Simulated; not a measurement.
# Angle-resolved view of trilayer T-TiS2

Aim: the bands that angle-resolved photoemission would see on trilayer T-TiS2, and the vacuum level.

Calculated with an electronic-structure code; DFT, PBEsol, plane-wave PAW, default files, scalar-relativistic.

The database entry behind the starting cell is an old determination (1949), so it need not match the best structure at ambient conditions.

**1. Starting point**

It takes space group P-3m1 (No. 164, trigonal). The conventional cell has a = 3.412 Å, b = 3.412 Å, c = 5.695 Å, α = 90.00°, β = 90.00°, γ = 120.00°. Nearest to Ti lie 6 S at 2.43 Å. Nearest to S lie 3 Ti at 2.43 Å. Farther neighbours and most contacts between anions are not listed.

**2. The crystal that the slab is cut from**

The crystal itself, as given and without relaxation, is the reference for what the surface changes.

The input, input.yaml:

```yaml
crystal:
  lattice:
    - [3.412, 0.0, 0.0]
    - [-1.706, 2.9548786777, 0.0]
    - [0.0, 0.0, 5.695]
  atoms:
    - { symbol: Ti, position: [0.0, 0.0, 0.0] }
    - { symbol: S, position: [0.6666666667, 0.3333333333, 0.75] }
    - { symbol: S, position: [0.3333333333, 0.6666666667, 0.25] }
kpoints:
  mp_grid: { grid: [12, 12, 6] }
scf:
  occupations: { method: fermi_dirac, width: 0.02 }
  n_extra_bands: 12
hamiltonian:
  xc: pbesol
  pseudopotentials: { kind: paw }
output:
  forces: true
  stress: true
  efg: { contact_densities: true }
  dos:
    projected: true
    de: 0.05
    e_range: [-30, 12]
    nscf_kmesh: { grid: [12, 12, 8] }
```

Launch:

```
$ dft run input.yaml --threads 2 --pin off --max-ram 6144MiB --backend cpu --events-out ev --progress --plain --runs-dir out
```

Numbers of over 12 decimals in the logs are rounded to 6 here.

Output:

```text
scf.n_extra_bands = 12 over 12 filled bands (N_el = 24.0): the run solves 24 bands
Engine: dft, aarch64-unknown-linux-gnu
Pseudopotentials: kind: paw
Pseudopotential: Ti, paw, valence charge 12, recommended cutoff 420 eV (normal), Ti.paw
Pseudopotential: S, paw, valence charge 6, recommended cutoff 420 eV (normal), S.paw
Functional definition: PBEsol
  exchange = pbesol_x
  correlation = pbesol_c
Crystal: 3 atoms, lattice volume = 57.417 Å³
Basis set: ecut = 420 eV, 1123 PW (Γ), exchange–correlation on 48×48×80 points (8 copies of the dense FFT grid, shifted against one another)
Bands: 24, of which v1, the nominal top of the filled ones, is band 12 counted from 1 (11 counted from 0)
Symmetry: 12 space group operations
Space group: P-3m1 (ITA 164), of the structure as read, at distance tolerance 3.9e-5 Å
k-points: 100 of 864
Non-local potential: Ti, projectors of the file, l = 0: 3, l = 1: 2, l = 2: 3, l = 3: 1
Non-local potential: S, projectors of the file, l = 0: 2, l = 1: 2, l = 2: 2
PAW form: soft (Blöchl's): semilocal exchange-correlation on the pseudo side does not see the compensation charge
PAW frozen core: Ti, regenerated for the run's functional, and the local potential with it (the file was generated under x = pbe(κ = 0.804, μ = 0.219515), c = pbe(β = 0.066725))
PAW frozen core: S, regenerated for the run's functional, and the local potential with it (the file was generated under x = pbe(κ = 0.804, μ = 0.219515), c = pbe(β = 0.066725))
PAW one-centre angular grid: Ti, 590 points (default); XC on 64 Gauss nodes
PAW one-centre angular grid: S, 110 points (default); XC on 64 Gauss nodes
Initial density: superposition of atomic densities (neutral atoms: chi_scale 0, normalization atom), corrected by the library's trained network
Initial wavefunctions: pseudopotential atomic-orbital guess
Functional: x = pbesol(κ = 0.804, μ = 0.123457), c = pbesol(β = 0.046)
SCF iter   1: F=—  HF=-4247.724565 eV  |F-HF|=—  |Δ(HF+E_count)|=         —  Δρ=4.54e-3  dr2=1.30e-2  ethr=1.77e-3  ⟨swp⟩=5.8  Hψ=11739  notcnv=0  defer=46
preconditioner: auto → Kerker (q_TF=auto, 2.359 Å⁻¹)  [metal: Δε(μ)=0.011 eV  Ē_g=11.664 eV  σ=0.020 eV  W_gap=0.14  n_scr=10 (ndim 8)  ℏωp=19.6 eV  f_vac=0.009  D(μ)=0.76/eV (n_scr^D=2)]
SCF iter   2: F=—  HF=-4247.721719 eV  |F-HF|=—  |Δ(HF+E_count)|=   2.85e-3  Δρ=2.66e-3  dr2=5.37e-3  ethr=5.41e-5  ⟨swp⟩=2.0  Hψ=3724  notcnv=0  defer=675
SCF iter   3: F=—  HF=-4247.720628 eV  |F-HF|=—  |Δ(HF+E_count)|=   1.09e-3  Δρ=5.96e-4  dr2=2.69e-4  ethr=2.24e-5  ⟨swp⟩=2.0  Hψ=2963  notcnv=0  defer=675
SCF iter   4: F=—  HF=-4247.720648 eV  |F-HF|=—  |Δ(HF+E_count)|=   1.99e-5  Δρ=1.82e-4  dr2=3.14e-5  ethr=1.12e-6  ⟨swp⟩=2.0  Hψ=2526  notcnv=0  defer=675
SCF iter   5: F=—  HF=-4247.720650 eV  |F-HF|=—  |Δ(HF+E_count)|=   2.42e-6  Δρ=4.76e-5  dr2=5.47e-6  ethr=1.31e-7  ⟨swp⟩=2.1  Hψ=2323  notcnv=0  defer=675
SCF iter   6: F=—  HF=-4247.720651 eV  |F-HF|=—  |Δ(HF+E_count)|=   7.73e-7  Δρ=2.01e-5  dr2=9.76e-7  ethr=2.28e-8  ⟨swp⟩=2.6  Hψ=2264  notcnv=0  defer=675
SCF iter   7: F=-4247.720651 eV  HF=-4247.720651 eV  |F-HF|=6.68e-10  |Δ(HF+E_count)|=   7.96e-9  Δρ=3.77e-6  dr2=1.35e-8  ethr=4.17e-10  ⟨swp⟩=7.5  Hψ=11791  notcnv=0
SCF 1 converged in 7 iterations: F = -4247.720651 eV  dr2 = 1.35e-8
  greatest PAW one-centre occupation: 0.999 electrons in one spin orbital (limit 2), on the Ti atom at site 0 (counted from 0), in its partial waves of l = 0
NSCF: frozen V_eff on 131 k-points
SCF converged after 7 iterations
Free energy (F): -4247.720651 eV
Harris-Foulkes:  -4247.720651 eV  (|F-HF|=6.68e-10)
Internal energy: -4247.719756 eV  (E = F + TS)
E sigma→0 (E₀):  -4247.720203 eV
Entropy (-TS):   -0.000895 eV (-0.298 meV/atom)
Fermi energy:    7.711776 eV
--- Per-component energies (eV) ---
  E_band       = -215.432684
  E_kinetic    = 483.720808
  E_local      = -1567.925618  (includes V_loc(G=0)·N_el)
  E_nonlocal   = 64.320692
  E_hartree    = 639.582998
  E_xc         = -289.200834
  E_vxc        = -296.577102  (∫ρ·V_xc dr)
  E_paw        = -2189.379744  (= ΣΔE_a)
  E_vpaw       = -178.139416  (= ΣTr[D̂ρ^β])
  E_aug_tail   = 0.000126  (compensation charges beyond the density's cutoff)
  E_ewald      = -1389.101467
  E_core_change = 0.263283  (= ΣΔE_core)
  E_smearing   = -0.000895  (= −TS)
  E_closure    = 0.000000  (closes the sum)
  Σ components = -4247.720651   (vs F -4247.720651, Δ=0.00e0)
--- Forces (eV/Å), atoms counted from 1 ---
  atom   1  Ti    -0.00000000    -0.00000000     0.00000000
  atom   2  S      0.00000000    -0.00000000     0.28227695
  atom   3  S     -0.00000000     0.00000000    -0.28227695
  max |Σ_I F_I| component: 5.55e-17 eV/Å
--- Stress (GPa, compression-positive) ---
       -4.043501       0.000000       0.000000
        0.000000      -4.043501      -0.000000
        0.000000      -0.000000      -2.561441
  P = ⅓ Tr σ = -3.5495 GPa (-35.495 kbar)
--- PAW observables at the nuclei: V_zz in 10²¹ V/m², potentials from the cell's mean, atoms counted from 1 ---
  atom   1  Ti V_zz =    -2.082536   η = 0.0000   by run symmetry: allowed
            electrostatic potential = -2524.846432 V   contact ρ = 56639.818500 e/Å³
  atom   2  S  V_zz =    -1.069245   η = 0.0000   by run symmetry: allowed
            electrostatic potential = -1633.624057 V   contact ρ = 19702.946331 e/Å³
  atom   3  S  V_zz =    -1.069245   η = 0.0000   by run symmetry: allowed
            electrostatic potential = -1633.624057 V   contact ρ = 19702.946331 e/Å³
--- Band table (eV; the first three rows and the last of 100) ---
  k-point 0: bands = [... 8 lower, 4.9536, 7.7116, 7.8111, 7.8111, 8.1912, 8.1912, 8.5942, 11.1839, ... 8 higher]
  k-point 1: bands = [... 8 lower, 4.9646, 7.0613, 7.7644, 7.7644, 8.1871, 8.1871, 8.8889, 11.2602, ... 8 higher]
  k-point 2: bands = [... 8 lower, 4.9872, 5.9705, 7.6753, 7.6753, 8.1775, 8.1775, 9.1302, 11.4136, ... 8 higher]
  k-point 99: bands = [... 8 lower, 3.8726, 4.6646, 5.5340, 5.5340, 8.8676, 9.1666, 9.1666, 11.3775, ... 8 higher]
```

Wall time 7.6 s (2 threads of Arm Neoverse V1, shared host); peak memory 0.42 GiB.

Reading the cycles: dr2 is the Hartree energy of the density residual (eV), the measure of convergence; HF is the Harris–Foulkes estimate of the energy, which meets the free energy F at convergence.

Numbers from this step:

* free energy: -4247.7207 eV
* energy at zero smearing: -4247.7202 eV
* smearing term TS: 8.95e-4 eV
* Fermi energy: 7.712 eV
* symmetry operations: 12
* pressure: -3.549 GPa
* zero of energy: Fermi level
* share of occupied states in no projected shell: 0.0096 of the occupied states in the window
* DOS at the Fermi level: 0.2128 states/eV/cell

Recipe: projected DOS times atomic cross section and asymmetry factor (unpolarised light, 54.7° from the beam), occupied states only, Fermi edge at 300 K, a Lorentzian width of 0.05 eV growing by 0 eV per eV of binding energy, and a resolution of 0.35 eV. Curves are cut 10 eV under the photon energy, above any shell that the free atom's threshold puts out of reach, or at the lower edge of the window: 10.9 eV at 21.2 eV, 15.2 eV at 150 eV, 15.2 eV at 250 eV, 15.2 eV at 1486.7 eV and 15.2 eV at 5950 eV. Matrix elements of the solid and inelastic losses aren't modelled, nor non-dipole terms, which matter above 3 keV.

How the area divides among the shells (%):

| shell | 21.2 eV | 150 eV | 250 eV | 1486.7 eV | 5950 eV |
| --- | --- | --- | --- | --- | --- |
| Ti 4s | 0.1 | 0.6 | 0.8 | 2.2 | 4.0 |
| Ti 3d | 39.8 | 33.8 | 23.7 | 4.0 | 0.5 |
| S 3s | 0.0 | 18.0 | 23.4 | 57.0 | 80.5 |
| S 3p | 60.0 | 47.5 | 52.0 | 36.7 | 14.9 |

At this lattice the functional leaves a pressure of -3.5 GPa, which narrows the bands against the functional's own equilibrium. At the Fermi level the DOS is 0.21 states/eV a cell, and on the broadened curves Ti 3d holds 53 % of the total there.

**3. Relaxing the atoms**

System of this step: TiS2. The cell holds 9 atoms: 6 S and 3 Ti. Its edges and angles: a = 3.412 Å, b = 3.412 Å, c = 29.238 Å, α = 90.0°, β = 90.0°, γ = 120.0°. It derives from TiS2. How the cell was made: sheets cut from a layered crystal; 3 sheets. Regions: L1, 1 atom (1 S); L2, 1 atom (1 Ti); L3, 1 atom (1 S); mid, 1 atom (1 Ti); rest, 5 atoms (4 S and 1 Ti). Vacuum lies along c.

Levels and vacuum steps follow bond lengths, so the atoms are relaxed first. A dispersion term is on, which sets the spacing of the sheets.

The input, input.yaml:

```yaml
crystal:
  lattice:
    - [3.412, 0.0, 0.0]
    - [-1.706, 2.954878678, 0.0]
    - [0.0, 0.0, 29.2375]
  atoms:
    - { symbol: S, position: [0.333333333, 0.666666667, 0.74348012] }
    - { symbol: Ti, position: [0.0, 0.0, 0.694784096] }
    - { symbol: S, position: [0.666666667, 0.333333333, 0.646088072] }
    - { symbol: S, position: [0.333333333, 0.666666667, 0.548696024] }
    - { symbol: Ti, position: [0.0, 0.0, 0.5] }
    - { symbol: S, position: [0.666666667, 0.333333333, 0.451303976] }
    - { symbol: S, position: [0.333333333, 0.666666667, 0.353911928] }
    - { symbol: Ti, position: [0.0, 0.0, 0.305215904] }
    - { symbol: S, position: [0.666666667, 0.333333333, 0.25651988] }
kpoints:
  mp_grid: { grid: [6, 6, 1] }
scf:
  occupations: { method: fermi_dirac, width: 0.02 }
  n_extra_bands: 9
hamiltonian:
  xc: pbesol
  pseudopotentials: { kind: paw }
  dispersion: d3bj
output:
  forces: true
  write_potential: true
  volumetric_format: []
relax:
  f_tol: 0.03
  max_steps: 45
```

Output:

```text
[...]
Crystal: 9 atoms, lattice volume = 294.774 Å³
Basis set: ecut = 420 eV, 5749 PW (Γ), exchange–correlation on 48×48×400 points (8 copies of the dense FFT grid, shifted against one another)
Bands: 45, of which v1, the nominal top of the filled ones, is band 36 counted from 1 (35 counted from 0)
Symmetry: 12 space group operations
[...]
k-points: 7 of 36
[...]
SCF iter   1: F=—  HF=-12745.615238 eV  |F-HF|=—  |Δ(HF+E_count)|=         —  Δρ=3.66e-3  dr2=6.65e-2  ethr=1.77e-3  ⟨swp⟩=7.4  Hψ=1413  notcnv=0
[...]
SCF iter   6: F=-12745.603900 eV  HF=-12745.603912 eV  |F-HF|=1.16e-5  |Δ(HF+E_count)|=   9.64e-8  Δρ=3.70e-5  dr2=1.46e-5  ethr=3.12e-8  ⟨swp⟩=10.4  Hψ=2760  notcnv=0
SCF 1 converged in 6 iterations: F = -12745.603900 eV  dr2 = 1.46e-5
[...]
relax step   1: F+E_penalty+E_count = -12745.60390030 eV  Δ(F+E_penalty+E_count) = +0.000e0 eV  max|allowed force component| = 3.279e-1 eV/Å  Δτ_max = 0.0000 Å  (6 SCF iters, dr2 threshold 2.25e-5 eV, accepted)
[...]
iter 1 solved again at ethr=5.66e-4 eV; its pass at ethr=3.10e-3 eV (dr2=4.08e-1 eV) is discarded
[...]
SCF iter   7: F=-12745.684803 eV  HF=-12745.684802 eV  |F-HF|=1.30e-7  |Δ(HF+E_count)|=   7.34e-7  Δρ=9.75e-6  dr2=2.26e-7  ethr=9.33e-9  ⟨swp⟩=11.9  Hψ=2657  notcnv=0
SCF 2 converged in 7 iterations: F = -12745.684803 eV  dr2 = 2.26e-7
  Residual-converged pass: ⟨swp⟩=1.0  Hψ=343  notcnv=0  max |occ|·‖R‖ = 7.0e-9 eV (tolerance 1.0e-8 eV)  dr2=2.26e-7  dr2_onsite=2.01e-8  max |Δocc| = 6.2e-11
relax step   2: F+E_penalty+E_count = -12745.68480253 eV  Δ(F+E_penalty+E_count) = -8.090e-2 eV  max|allowed force component| = 6.393e-2 eV/Å  Δτ_max = 0.1941 Å  (7 SCF iters, dr2 threshold 6.72e-6 eV, accepted)
[...]
SCF iter   8: F=-12745.721198 eV  HF=-12745.721197 eV  |F-HF|=5.51e-8  |Δ(HF+E_count)|=   3.70e-7  Δρ=1.83e-6  dr2=7.72e-9  ethr=1.39e-10  ⟨swp⟩=10.4  Hψ=2312  notcnv=0
SCF 3 converged in 8 iterations: F = -12745.721198 eV  dr2 = 7.72e-9
relax step   3: F+E_penalty+E_count = -12745.72119755 eV  Δ(F+E_penalty+E_count) = -3.640e-2 eV  max|allowed force component| = 9.493e-2 eV/Å  Δτ_max = 0.1950 Å  (8 SCF iters, accepted)
SCF iter   1: F=—  HF=-12745.725942 eV  |F-HF|=—  |Δ(HF+E_count)|=         —  Δρ=2.14e-3  dr2=1.64e-2  ethr=2.00e-4  ⟨swp⟩=3.9  Hψ=732  notcnv=0  defer=11
[...]
SCF iter   6: F=-12745.723050 eV  HF=-12745.723050 eV  |F-HF|=2.17e-8  |Δ(HF+E_count)|=   1.92e-7  Δρ=3.74e-6  dr2=8.20e-8  ethr=1.39e-10  ⟨swp⟩=9.0  Hψ=2535  notcnv=0
SCF 4 converged in 6 iterations: F = -12745.723050 eV  dr2 = 8.20e-8
relax step   4: F+E_penalty+E_count = -12745.72305012 eV  Δ(F+E_penalty+E_count) = -1.853e-3 eV  max|allowed force component| = 9.791e-3 eV/Å  Δτ_max = 0.0357 Å  (6 SCF iters, accepted)
NSCF: frozen V_eff on 7 k-points
the band table was solved once a step of the walk had ended and its energy, with any forces and stress, was formed, with the checks that follow a solve (1596 applications of the Hamiltonian). They found nothing against the state; the energy, forces and stress were not computed again (output.eigenvalues in the input reference)
WARN: The input density's exchange-correlation potential varies sharply where the density is thin. Do not read a vacuum level from v_tot or v_xc, or from such a field of the output density. On a cell that repeats whose density bears no net charge and no dipole along the vacuum's axis use v_es (v_loc + v_h of the components); under efield.dipole_correction with no amplitude use v_es + v_field, which holds any external [...]
SCF converged after 6 iterations
Free energy (F): -12745.723050 eV
[...]
Internal energy: -12745.719397 eV  (E = F + TS)
E sigma→0 (E₀):  -12745.721224 eV
Entropy (-TS):   -0.003653 eV (-0.406 meV/atom)
Fermi energy:    2.094323 eV
[...]
--- Forces (eV/Å), atoms counted from 1 ---
  atom   1  S     -0.00000000    -0.00000000    -0.00314360
  atom   2  Ti    -0.00000000     0.00000000     0.00979114
  atom   3  S      0.00000000     0.00000000    -0.00333096
  atom   4  S     -0.00000000    -0.00000000     0.00057156
  atom   5  Ti     0.00000000     0.00000000     0.00000000
  atom   6  S      0.00000000     0.00000000    -0.00057156
  atom   7  S      0.00000000    -0.00000000     0.00333096
  atom   8  Ti     0.00000000    -0.00000000    -0.00979114
  atom   9  S     -0.00000000     0.00000000     0.00314360
  max |Σ_I F_I| component: 1.33e-17 eV/Å
--- Band table (eV; the first three rows and the last of 7) ---
  k-point 0: bands = [... 32 lower, 2.0394, 2.0394, 2.1349, 2.1349, 2.4968, 2.4968, 2.5102, 2.5102, ... 5 higher]
  k-point 1: bands = [... 32 lower, 1.1480, 1.2630, 1.3083, 1.8533, 2.6275, 2.6503, 2.6670, 3.2899, ... 5 higher]
  k-point 2: bands = [... 32 lower, 0.6275, 0.6698, 0.7695, 1.2034, 2.2511, 2.3494, 2.4251, 3.5608, ... 5 higher]
  k-point 6: bands = [... 32 lower, -0.2876, -0.2024, -0.0579, -0.0579, 3.1378, 3.1534, 3.1738, 3.5758, ... 5 higher]
--- Relaxed structure (4 steps of the walk, 4 accepted, 0 SCFs on fresh bases) ---
  F+E_penalty+E_count = -12745.72305012 eV   max|allowed force component| = 9.791e-3 eV/Å
  atoms:
    - { symbol: S, position: [0.333333, 0.666667, 0.729058] }
    - { symbol: Ti, position: [-1.4775929121964008e-17, 0, 0.681333] }
    - { symbol: S, position: [0.666667, 0.333333, 0.633851] }
    - { symbol: S, position: [0.333333, 0.666667, 0.547502] }
    - { symbol: Ti, position: [0, 0, 0.500000] }
    - { symbol: S, position: [0.666667, 0.333333, 0.452498] }
    - { symbol: S, position: [0.333333, 0.666667, 0.366149] }
    - { symbol: Ti, position: [1.4775929121964014e-17, 0, 0.318667] }
    - { symbol: S, position: [0.666667, 0.333333, 0.270942] }
```

Elapsed: 15 s, on 2 threads; peak memory 0.58 GiB.

Relaxation path:

| step | energy less that of the first step (eV) | largest force component (eV/Å) |
| --- | --- | --- |
| 1 | 0.0000 | 0.3279 |
| 2 | -0.0809 | 0.0639 |
| 3 | -0.1173 | 0.0949 |
| 4 | -0.1192 | 0.0098 |

Forces are held to the 12 operations that the run works with; a distortion that breaks them can't arise in this run.

The atoms that moved most (Å):

| atom | dx | dy | dz | length |
| --- | --- | --- | --- | --- |
| S9 | 0.000 | 0.000 | 0.422 | 0.422 |
| S1 | 0.000 | 0.000 | -0.422 | 0.422 |
| Ti8 | 0.000 | 0.000 | 0.393 | 0.393 |
| Ti2 | 0.000 | 0.000 | -0.393 | 0.393 |
| S7 | 0.000 | 0.000 | 0.358 | 0.358 |
| S3 | 0.000 | 0.000 | -0.358 | 0.358 |
| S6 | 0.000 | 0.000 | 0.035 | 0.035 |
| S4 | 0.000 | 0.000 | -0.035 | 0.035 |

This step gave:

| Item | Value |
| --- | --- |
| free energy | -12745.7231 eV |
| energy at zero smearing | -12745.7212 eV |
| smearing term TS | 0.003653 eV |
| Fermi energy | 2.094 eV |
| work function, upper face | 5.850 eV |
| work function, lower face | 5.850 eV |

The relaxation ends 13 meV an atom lower, with a largest force component of 0.0098 eV/Å.

[end of part 1 of 3]

[Logs are printed without paths, hosts, clocks, repeated set-up lines and the standing remarks that a program may print on its own settings, such as how far it seeks lower states.]

[Hosts, paths, dates, database ids (printed as entryN), source tags and the programs' standing remarks are cut or masked in the printed files.]

[Maps of the electrostatic potential energy from the program leave out the sawtooth potential of an applied field or a dipole correction, so their vacuum need not be flat; work functions include it.]
